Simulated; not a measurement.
# The vacancy V_P in BP (F-43m) at charge +3

Wanted: the geometry of V_P at charge +3 in BP (F-43m), and the states that it brings. We take a cell of 54 host atoms with 1 P taken out.

Main program and level: unnamed code; plane-wave PAW DFT, r2SCAN and PBEsol; relaxation and single points of a defect supercell at fixed charge in a uniform background.

Report form: the programs' logs are mostly left out.

## Step 1: The starting structure

The cell holds 53 atoms: 27 B and 26 P. Cell: a = 9.623 Å, b = 9.623 Å, c = 9.623 Å, α = 60.0°, β = 60.0°, γ = 60.0°. It derives from BP (space group F-43m). Nearest the centre at fractional (0.250, 0.583, 0.583): B34 at 1.96 Å, B28 at 1.96 Å, B16 at 1.96 Å, B32 at 1.96 Å, P21 at 3.21 Å, P15 at 3.21 Å, P13 at 3.21 Å, P11 at 3.21 Å. The cell carries charge +3.

Structure file:

```xyz
53
Lattice="0.0000 6.8046 6.8046 6.8046 0.0000 6.8046 6.8046 6.8046 0.0000" Properties=species:S:1:pos:R:3 pbc="T T T"
B     0.0000    0.0000    0.0000
P     3.4023    3.4023    3.4023
B     2.2682    2.2682    0.0000
P     5.6705    5.6705    3.4023
B     4.5364    4.5364    0.0000
P     7.9386    7.9386    3.4023
B     2.2682    0.0000    2.2682
P     5.6705    3.4023    5.6705
B     4.5364    2.2682    2.2682
B     6.8046    4.5364    2.2682
P    10.2068    7.9386    5.6705
B     4.5364    0.0000    4.5364
P     7.9386    3.4023    7.9386
B     6.8046    2.2682    4.5364
P    10.2068    5.6705    7.9386
B     9.0727    4.5364    4.5364
P    12.4750    7.9386    7.9386
B     0.0000    2.2682    2.2682
P     3.4023    5.6705    5.6705
B     2.2682    4.5364    2.2682
P     5.6705    7.9386    5.6705
B     4.5364    6.8046    2.2682
P     7.9386   10.2068    5.6705
B     2.2682    2.2682    4.5364
P     5.6705    5.6705    7.9386
B     4.5364    4.5364    4.5364
P     7.9386    7.9386    7.9386
B     6.8046    6.8046    4.5364
P    10.2068   10.2068    7.9386
B     4.5364    2.2682    6.8046
P     7.9386    5.6705   10.2068
B     6.8046    4.5364    6.8046
P    10.2068    7.9386   10.2068
B     9.0727    6.8046    6.8046
P    12.4750   10.2068   10.2068
B     0.0000    4.5364    4.5364
P     3.4023    7.9386    7.9386
B     2.2682    6.8046    4.5364
P     5.6705   10.2068    7.9386
B     4.5364    9.0727    4.5364
P     7.9386   12.4750    7.9386
B     2.2682    4.5364    6.8046
P     5.6705    7.9386   10.2068
B     4.5364    6.8046    6.8046
P     7.9386   10.2068   10.2068
B     6.8046    9.0727    6.8046
P    10.2068   12.4750   10.2068
B     4.5364    4.5364    9.0727
P     7.9386    7.9386   12.4750
B     6.8046    6.8046    9.0727
P    10.2068   10.2068   12.4750
B     9.0727    9.0727    9.0727
P    12.4750   12.4750   12.4750
```

The host's dielectric constants go in as inputs: 9.31 for the electrons alone, 9.42 with the ions, computed on the host (DFPT, PBEsol, on the r2SCAN cell), and a cell off the functional's own equilibrium shifts the ionic part.

The cell's shortest repeat is 9.6 Å.

The run is spin-polarised, with the moment locked to 2 μB.

## Step 2: Relaxation, r2SCAN

Each atom starts 0.05 Å or so off its site in a random direction: a symmetric start keeps its symmetry, and would miss off-centre moves and Jahn–Teller distortions. Forces are taken on a 2×2×2 shifted mesh. The cell holds 3 electrons fewer than the neutral one, with a uniform background that keeps it neutral on the whole. The moment is locked at 2 μB to get this spin state; other moments, where tried, are runs of their own.

Input file qp3_M2.relax/input.yaml:

```yaml
crystal:
  lattice:
    - [0.0, 2.26818541, 2.26818541]
    - [2.26818541, 0.0, 2.26818541]
    - [2.26818541, 2.26818541, 0.0]
  atoms:
    - { symbol: B, position: [0.0, 0.0, 0.0] }
    - { symbol: P, position: [0.75, 0.75, 0.75] }
  supercell: [3, 3, 3]
  defects: [{ vacancy: 9 }]
total_charge: 3
basis:
  ecutwfc: 500
  xc_grid: 2
hamiltonian:
  xc: r2scan
  pseudopotentials: { kind: paw, paw: { folder: soft_1 } }
kpoints:
  mp_grid: { grid: [2, 2, 2], shift: [0.5, 0.5, 0.5] }
magnetization:
  spin_polarized: true
  initial_magnetization: 2
  spin_locking: { lock_magnetization: hard }
scf:
  occupations: { method: fixed }
  max_iter: 60
output:
  forces: true
  charged_corrections: { epsilon: 9.31, static_epsilon: 9.42 }
relax:
  f_tol: 0.02
  max_steps: 80
  random_displacement: { amplitude: 0.05, seed: 3619 }
checkpoint:
  write: "../qp3_M2.relax.run"
  compress: false
  write_wavefunctions: true
  write_every: 100000
```

Started as:

```console
$ dft run input.yaml --threads 4 --pin off --max-ram 7536MiB --backend cpu --events-out ev --progress --plain --runs-dir out
```

Elapsed: 6.2 min, on 4 threads of Intel Xeon Platinum 8259CL at 2.50GHz (Skylake/Cascade Lake), shared host; peak memory 3.5 GiB.

Step by step:

| step | energy less that of the first step (eV) | largest force component (eV/Å) |
| --- | --- | --- |
| 1 | 0.0000 | 1.9635 |
| 2 | -1.8414 | 1.0202 |
| 3 | -2.4827 | 0.5032 |
| 4 | -2.4829 | 0.3399 |
| 5 | -2.5775 | 0.0400 |
| 6 | -2.5782 | 0.0140 |

The atoms that moved most (Å, from the sites as typed, ahead of the random displacement, the mean shift of all atoms taken out):

| atom | dx | dy | dz | length |
| --- | --- | --- | --- | --- |
| B32 | -0.160 | -0.160 | 0.161 | 0.278 |
| B16 | 0.161 | -0.160 | -0.160 | 0.278 |
| B28 | -0.160 | 0.161 | -0.160 | 0.278 |
| B34 | 0.151 | 0.152 | 0.151 | 0.262 |
| P25 | 0.001 | 0.027 | 0.004 | 0.027 |
| P51 | 0.004 | 0.001 | 0.027 | 0.027 |
| P6 | 0.027 | 0.004 | 0.001 | 0.027 |
| P21 | 0.001 | 0.004 | 0.027 | 0.027 |

The largest force component ends at 0.0140 eV/Å, within the tolerance of 0.02 eV/Å. The energy fell by 2.58 eV, counted from the randomly displaced start.

The atoms nearest to the centre after the run:

| atom | distance (Å) |
| --- | --- |
| B34 | 2.227 |
| B16 | 2.235 |
| B32 | 2.243 |
| B28 | 2.246 |
| P45 | 3.201 |
| P51 | 3.203 |
| P47 | 3.206 |
| P8 | 3.206 |
| P15 | 3.207 |
| P4 | 3.208 |
| P13 | 3.208 |
| P11 | 3.209 |
| P6 | 3.212 |
| P27 | 3.214 |
| P25 | 3.215 |
| P21 | 3.217 |

## Step 3: Levels and charges at this geometry

This run also reports how far each state near the gap is spread, and the spin density at the nuclei.

Input file qp3_M2.point/input.yaml:

```yaml
crystal:
  checkpoint: "../qp3_M2.relax.run"
  host: checkpoint
total_charge: 3
basis:
  ecutwfc: 500
  xc_grid: 2
hamiltonian:
  xc: r2scan
  pseudopotentials: { kind: paw, paw: { folder: soft_1 } }
kpoints:
  mp_grid: { grid: [2, 2, 2], shift: [0.5, 0.5, 0.5] }
magnetization:
  spin_polarized: true
  initial_magnetization: 2
  spin_locking: { lock_magnetization: hard }
scf:
  occupations: { method: fixed }
  max_iter: 60
output:
  forces: true
  eigenvalues: true
  charged_corrections:
    epsilon: 9.31
    static_epsilon: 9.42
    defect_position: [0.25, 0.583333, 0.583333]
  eigenstates: { localisation: true }
  populations: true
  efg: {}
  band_densities: [{ bands: [v1, v1] }, { bands: [c1, c1] }]
  write_density: true
  write_potential: true
  volumetric_format: npy
  elf: true
checkpoint:
  read: "../qp3_M2.relax.run"
  write: "../qp3_M2.point.run"
  compress: false
  write_wavefunctions: false
  write_every: 100000
```

Wall time 58 s (4 threads); peak memory 2.9 GiB.

From eigenstates.tsv, first k-point; energies on the run's zero. The participation number counts the atoms that a state is spread over, of 53; bands count from 0.

| spin | band | energy (eV) | occupation | participation | largest share on | share |
| --- | --- | --- | --- | --- | --- | --- |
| down | 97 | 7.247 | 1.00 | 36.1 | P2 | 0.06 |
| down | 98 | 7.398 | 1.00 | 45.0 | B18 | 0.03 |
| down | 99 | 7.623 | 1.00 | 47.4 | B14 | 0.04 |
| down | 100 | 7.623 | 1.00 | 47.4 | B26 | 0.03 |
| down | 101 | 7.629 | 1.00 | 45.1 | B9 | 0.04 |
| down | 102 | 8.178 | 1.00 | 10.9 | B16 | 0.15 |
| down | 103 | 8.468 | 0.00 | 45.7 | B9 | 0.04 |
| down | 104 | 8.469 | 0.00 | 45.7 | B9 | 0.04 |
| down | 105 | 10.364 | 0.00 | 8.2 | B34 | 0.32 |
| down | 106 | 10.649 | 0.00 | 20.9 | B16 | 0.16 |
| down | 107 | 10.649 | 0.00 | 20.9 | B28 | 0.15 |
| up | 99 | 7.534 | 1.00 | 46.9 | B14 | 0.03 |
| up | 100 | 7.534 | 1.00 | 47.0 | B26 | 0.03 |
| up | 101 | 7.583 | 1.00 | 45.9 | B9 | 0.04 |
| up | 102 | 7.644 | 1.00 | 12.4 | B34 | 0.15 |
| up | 103 | 8.342 | 1.00 | 45.2 | B9 | 0.04 |
| up | 104 | 8.342 | 1.00 | 45.2 | B9 | 0.04 |
| up | 105 | 9.847 | 0.00 | 6.4 | B34 | 0.37 |
| up | 106 | 10.316 | 0.00 | 9.8 | B16 | 0.24 |
| up | 107 | 10.316 | 0.00 | 9.8 | B32 | 0.27 |
| up | 108 | 10.884 | 0.00 | 49.1 | B16 | 0.04 |
| up | 109 | 10.884 | 0.00 | 49.1 | B28 | 0.04 |

Under r2SCAN at the first k-point of a 2×2×2 shifted mesh, the highest filled state is spin up, spread over 45 of 53 atoms, and the lowest empty one, 0.13 eV above it, is spin down, spread over 46 of 53 atoms.

Valence electrons by atom (Löwdin), nearest atoms first, with the excess over far atoms of the same element, which can also hold differences between inequivalent host sites (the log counts sites from 0):

| atom | distance from the centre (Å) | electrons | excess |
| --- | --- | --- | --- |
| B34 | 2.23 | 3.376 | -0.197 |
| B16 | 2.24 | 3.354 | -0.219 |
| B32 | 2.24 | 3.354 | -0.219 |
| B28 | 2.25 | 3.354 | -0.219 |
| P45 | 3.20 | 4.243 | -0.006 |
| P51 | 3.20 | 4.242 | -0.007 |
| P47 | 3.21 | 4.242 | -0.007 |
| P8 | 3.21 | 4.243 | -0.006 |

The largest moments in the atoms' spheres: B34 0.09, B28 0.06, B16 0.06, B32 0.06, B9 0.03, B10 0.02 μB.

Isotropic hyperfine couplings from the contact spin densities (Fermi contact term with core polarisation, no dipolar part), the largest:

| atom | isotope | distance from the centre (Å) | contact spin density (e/Å³) | A (MHz) |
| --- | --- | --- | --- | --- |
| B34 | 11B | 2.23 | 0.203 | 21.6 |
| B28 | 11B | 2.25 | 0.196 | 20.8 |
| B32 | 11B | 2.24 | 0.196 | 20.8 |
| B16 | 11B | 2.24 | 0.196 | 20.8 |
| B22 | 11B | 4.94 | 0.0762 | 8.1 |
| B30 | 11B | 4.94 | 0.0761 | 8.1 |
| B52 | 11B | 4.94 | 0.0761 | 8.1 |
| P15 | 31P | 3.21 | -0.0565 | -7.6 |
| P11 | 31P | 3.21 | -0.0564 | -7.6 |
| P27 | 31P | 3.21 | -0.0564 | -7.6 |

Spin density in the ac plane at fractional y = 0.583, through the centre, with atoms of P within 0.45 Å of it.

Ten even steps from '0' (-0.32 × 1e-2 e/Å³) to '9' (4.26 × 1e-2 e/Å³), each cell a mean:
```
122221011111221100011222000
011121000001111000001111000
000000000000000011000000000
000000000111000112100001110
111111111111100012110011111
332112343211110012210011112
454322357631111001211011111
466432357972111001221111100
255433345785100001222111100
123332333454200001111111000
011222233332200011111100010
101112233322100021100000012
210011234322100122110000112
321001245542100012211000012
332101135763210012321100001
133210012443210001222210000
012221000112110000012221000
001111000001110000001111000
000000011111110011000000010
100000011111110012110000011
110000111100000012210000112
211000112100000012211000012
321100122211100001221110011
232210112222111000122221001
```
Columns run along a (9.6 Å), rows up along c (9.6 Å). Atoms in or near the plane, at fractional coordinates: P at (0.25, 0.25), P at (0.25, 0.92), P at (0.59, 0.25), P at (0.59, 0.58), P at (0.58, 0.92), P at (0.92, 0.25), P at (0.92, 0.58), P at (0.92, 0.92).

Valence density in the ac plane at fractional y = 0.583, through the centre, with atoms of P within 0.45 Å of it. It is the smooth field of the valence electrons, not physical close to the nuclei.

Values in e/Å³, 13 rows by 16 columns, each cell a mean:
```
0.56 0.43 0.70 0.48 0.54 0.63 0.42 0.60 0.64 0.42 0.71 0.46 0.47 0.71 0.38 0.68
0.48 0.19 0.26 0.46 0.47 0.58 0.25 0.20 0.43 0.44 0.58 0.36 0.17 0.35 0.49 0.52
0.46 0.14 0.06 0.18 0.52 0.64 0.30 0.11 0.15 0.44 0.68 0.38 0.12 0.12 0.36 0.68
0.39 0.15 0.04 0.05 0.15 0.37 0.45 0.36 0.29 0.35 0.49 0.47 0.33 0.28 0.36 0.50
0.44 0.15 0.05 0.03 0.04 0.12 0.32 0.64 0.67 0.57 0.67 0.48 0.55 0.70 0.54 0.74
0.47 0.14 0.05 0.03 0.03 0.04 0.08 0.26 0.52 0.28 0.56 0.38 0.26 0.50 0.35 0.44
0.51 0.15 0.05 0.04 0.04 0.04 0.04 0.06 0.21 0.56 0.72 0.37 0.11 0.14 0.43 0.73
0.50 0.29 0.17 0.15 0.17 0.17 0.16 0.15 0.18 0.31 0.52 0.44 0.24 0.17 0.25 0.47
0.52 0.52 0.63 0.52 0.58 0.50 0.45 0.55 0.55 0.59 0.62 0.50 0.55 0.61 0.54 0.64
0.53 0.34 0.58 0.44 0.39 0.67 0.41 0.51 0.62 0.27 0.64 0.43 0.37 0.64 0.30 0.54
0.49 0.16 0.16 0.42 0.62 0.60 0.25 0.15 0.32 0.56 0.65 0.36 0.13 0.22 0.49 0.66
0.51 0.22 0.11 0.18 0.44 0.55 0.30 0.13 0.14 0.33 0.57 0.40 0.17 0.12 0.25 0.54
0.51 0.48 0.46 0.43 0.50 0.51 0.48 0.46 0.43 0.48 0.53 0.49 0.46 0.44 0.46 0.53
```
Columns run along a (9.6 Å), rows up along c (9.6 Å). Atoms in or near the plane, at fractional coordinates: P at (0.25, 0.25), P at (0.25, 0.92), P at (0.59, 0.25), P at (0.59, 0.58), P at (0.58, 0.92), P at (0.92, 0.25), P at (0.92, 0.58), P at (0.92, 0.92).

Electrostatic potential energy in the ac plane at fractional y = 0.583, through the centre, with atoms of P within 0.45 Å of it. With pseudopotentials it is smooth inside the atoms' cores, unlike the true potential.

Values in eV, 13 rows by 16 columns, each cell a mean:
```
  2   6  -7 -38 -31  -3   5   2 -30 -36 -13   4   5 -17 -39 -25
 -7   9   6 -20 -36 -17   8   9  -8 -34 -30   3  10   2 -27 -36
  4  10  12   9   1   0   8  11  10   3  -2   6  11  10   6  -2
  3  10  13  13  10   3   2   7   6   7   1   0   7   6   6   3
  4   9  12  13  12  10   6   2 -24 -25  -4   1   4 -15 -29 -11
 -4  10  12  13  13  13  12   8 -19 -39 -29   4   9  -7 -37 -38
 -1  10  12  13  12  12  13  12   7  -8 -13   4  11   9  -3 -15
  2   8   9  10  10   8  10  10   9   8   3   4   9   9   9   5
 -3   2  -3 -18  -6   3   2   3 -15 -13   0  -3   4  -9 -17  -1
  0   8  -3 -37 -38 -10   5   4 -26 -40 -24   4   7 -14 -40 -33
 -5  10   9  -7 -26 -13   7  10   2 -21 -23   2  10   7 -15 -27
  4   9  10  10   6   3   8  11  10   8   3   6  10  10   9   4
 -4   3   2  -4   3  -2   0   5  -3   1   1  -3   5  -1  -3   3
```
Columns run along a (9.6 Å; values clipped at the 3rd and 97th percentile), rows up along c (9.6 Å). Atoms in or near the plane, at fractional coordinates: P at (0.25, 0.25), P at (0.25, 0.92), P at (0.59, 0.25), P at (0.59, 0.58), P at (0.58, 0.92), P at (0.92, 0.25), P at (0.92, 0.58), P at (0.92, 0.92).

## Step 4: Single point on the relaxed structure, PBEsol

PBEsol on the same structure is run to see how far the result rests on the functional, though not on the errors that semilocal functionals share.

Input file qp3_M2.pbesol/input.yaml:

```yaml
crystal:
  checkpoint: "../qp3_M2.relax.run"
  host: checkpoint
total_charge: 3
basis:
  ecutwfc: 420
  xc_grid: 2
hamiltonian:
  xc: pbesol
  pseudopotentials: { kind: paw, paw: { folder: soft_1 }, xc_functional: pbe }
kpoints:
  mp_grid: { grid: [2, 2, 2], shift: [0.5, 0.5, 0.5] }
magnetization:
  spin_polarized: true
  initial_magnetization: 2
  spin_locking: { lock_magnetization: hard }
scf:
  occupations: { method: fermi_dirac, width: 0.01 }
  max_iter: 60
output:
  forces: true
  eigenvalues: true
  charged_corrections:
    epsilon: 9.31
    static_epsilon: 9.42
    defect_position: [0.25, 0.583333, 0.583333]
checkpoint:
  write: "../qp3_M2.pbesol.run"
  compress: false
  write_wavefunctions: false
  write_every: 100000
```

Run time: 49 s. Hardware: 4 threads; peak memory 2.4 GiB; 3 min of CPU time.

Under PBEsol at a 2×2×2 shifted mesh the largest force component on this structure is 0.04 eV/Å.

The largest moments in the atoms' spheres: B34 0.07, B28 0.06, B16 0.06, B32 0.06, B9 0.03, B36 0.02 μB.

From the caveats of place-levels on the r2SCAN run of this state at a 2×2×2 shifted mesh, each cut to its opening words:

- charge +3 (2 μB): it parts from the run at its places by a charge that spreads by about 1.9 Å along one vector (1.4 Å or more is wide), by its potential at epsilon 9.31, taken [...]
- charge +3 (2 μB): its alignment with the host at atomic sites is doubtful: the mean over the far sites moves by -0.1503 eV from their farther parts to their nearer, more than [...]
- charge +3 (2 μB): its moments are held at its close (magnetization.spin_locking), by a field of 0.082 eV a Bohr magneton, and its energy and levels are of the state that this [...]
- charge +3 (2 μB): flagged: stability check not made

## Step 5: Results

```yaml
charge: +3
total_moment: 2.00 μB, locked in the input
energy_over_the_lowest_state_of_this_charge_uncorrected: 0.27 eV
energy_gained_in_the_first_finished_relaxation_of_this_state_as_set_up: 2.58 eV, from the randomly displaced start
largest_displacement_from_the_ideal_sites_r2scan: 0.28 Å
atoms_nearest_to_the_centre_r2scan: B 2.23, B 2.24, B 2.24, B 2.25, P 3.20, P 3.20, P 3.21, P 3.21, P 3.21, P 3.21, P 3.21, P 3.21, P 3.21, P 3.21 Å
highest_filled_state_at_the_first_k_point: spin up, spread over 45 of 53 atoms
lowest_empty_state_at_the_first_k_point: 0.13 eV above it, spin down, spread over 46 of 53 atoms
```

At charge +3 the cell relaxes by 2.58 eV from its start (a figure that depends in part on that start) in its first finished relaxation; after the last one (r2SCAN) atoms stand up to 0.28 Å from the ideal sites; at the first k-point the highest filled state is spread over 45 of 53 atoms and the lowest empty one lies 0.13 eV above it. place-levels (r2SCAN) holds charge +3 at 0 μB (lowest) and 2 μB (0.08 eV over the lowest), and puts (+3/+2) at -0.03 eV (with band filling) (no change of the lowest state) above the valence top, with a gap of 1.41 eV. Another run of this charge, with another spin or start, lies 0.27 eV lower under r2SCAN at a 2×2×2 shifted mesh, so this is not the ground state. The energy fell by 2.578 eV from the randomly displaced start; against the sites as typed, B32 ends farthest off, by 0.28 Å, once the mean shift is taken out. Under r2SCAN the spin or a carrier reads as spread out; as far as it is, those hyperfine couplings shrink as the cell grows and aren't those of a centre alone. What this leaves open: r2SCAN makes the gap too small and tends to spread out bound carriers.

[Logs are printed without paths, hosts, clocks, repeated set-up lines and the standing remarks that a program may print on its own settings, such as how far it seeks lower states.]

[Hosts, paths, dates, database ids (printed as entryN), source tags and the programs' standing remarks are cut or masked in the printed files.]

[A defect's name tells the site on which it was built; relaxed atoms can leave that site.]

[For some hosts the program warned that the k-mesh of the response run may be too coarse for force constants and the static dielectric constant; such warnings are not shown here.]
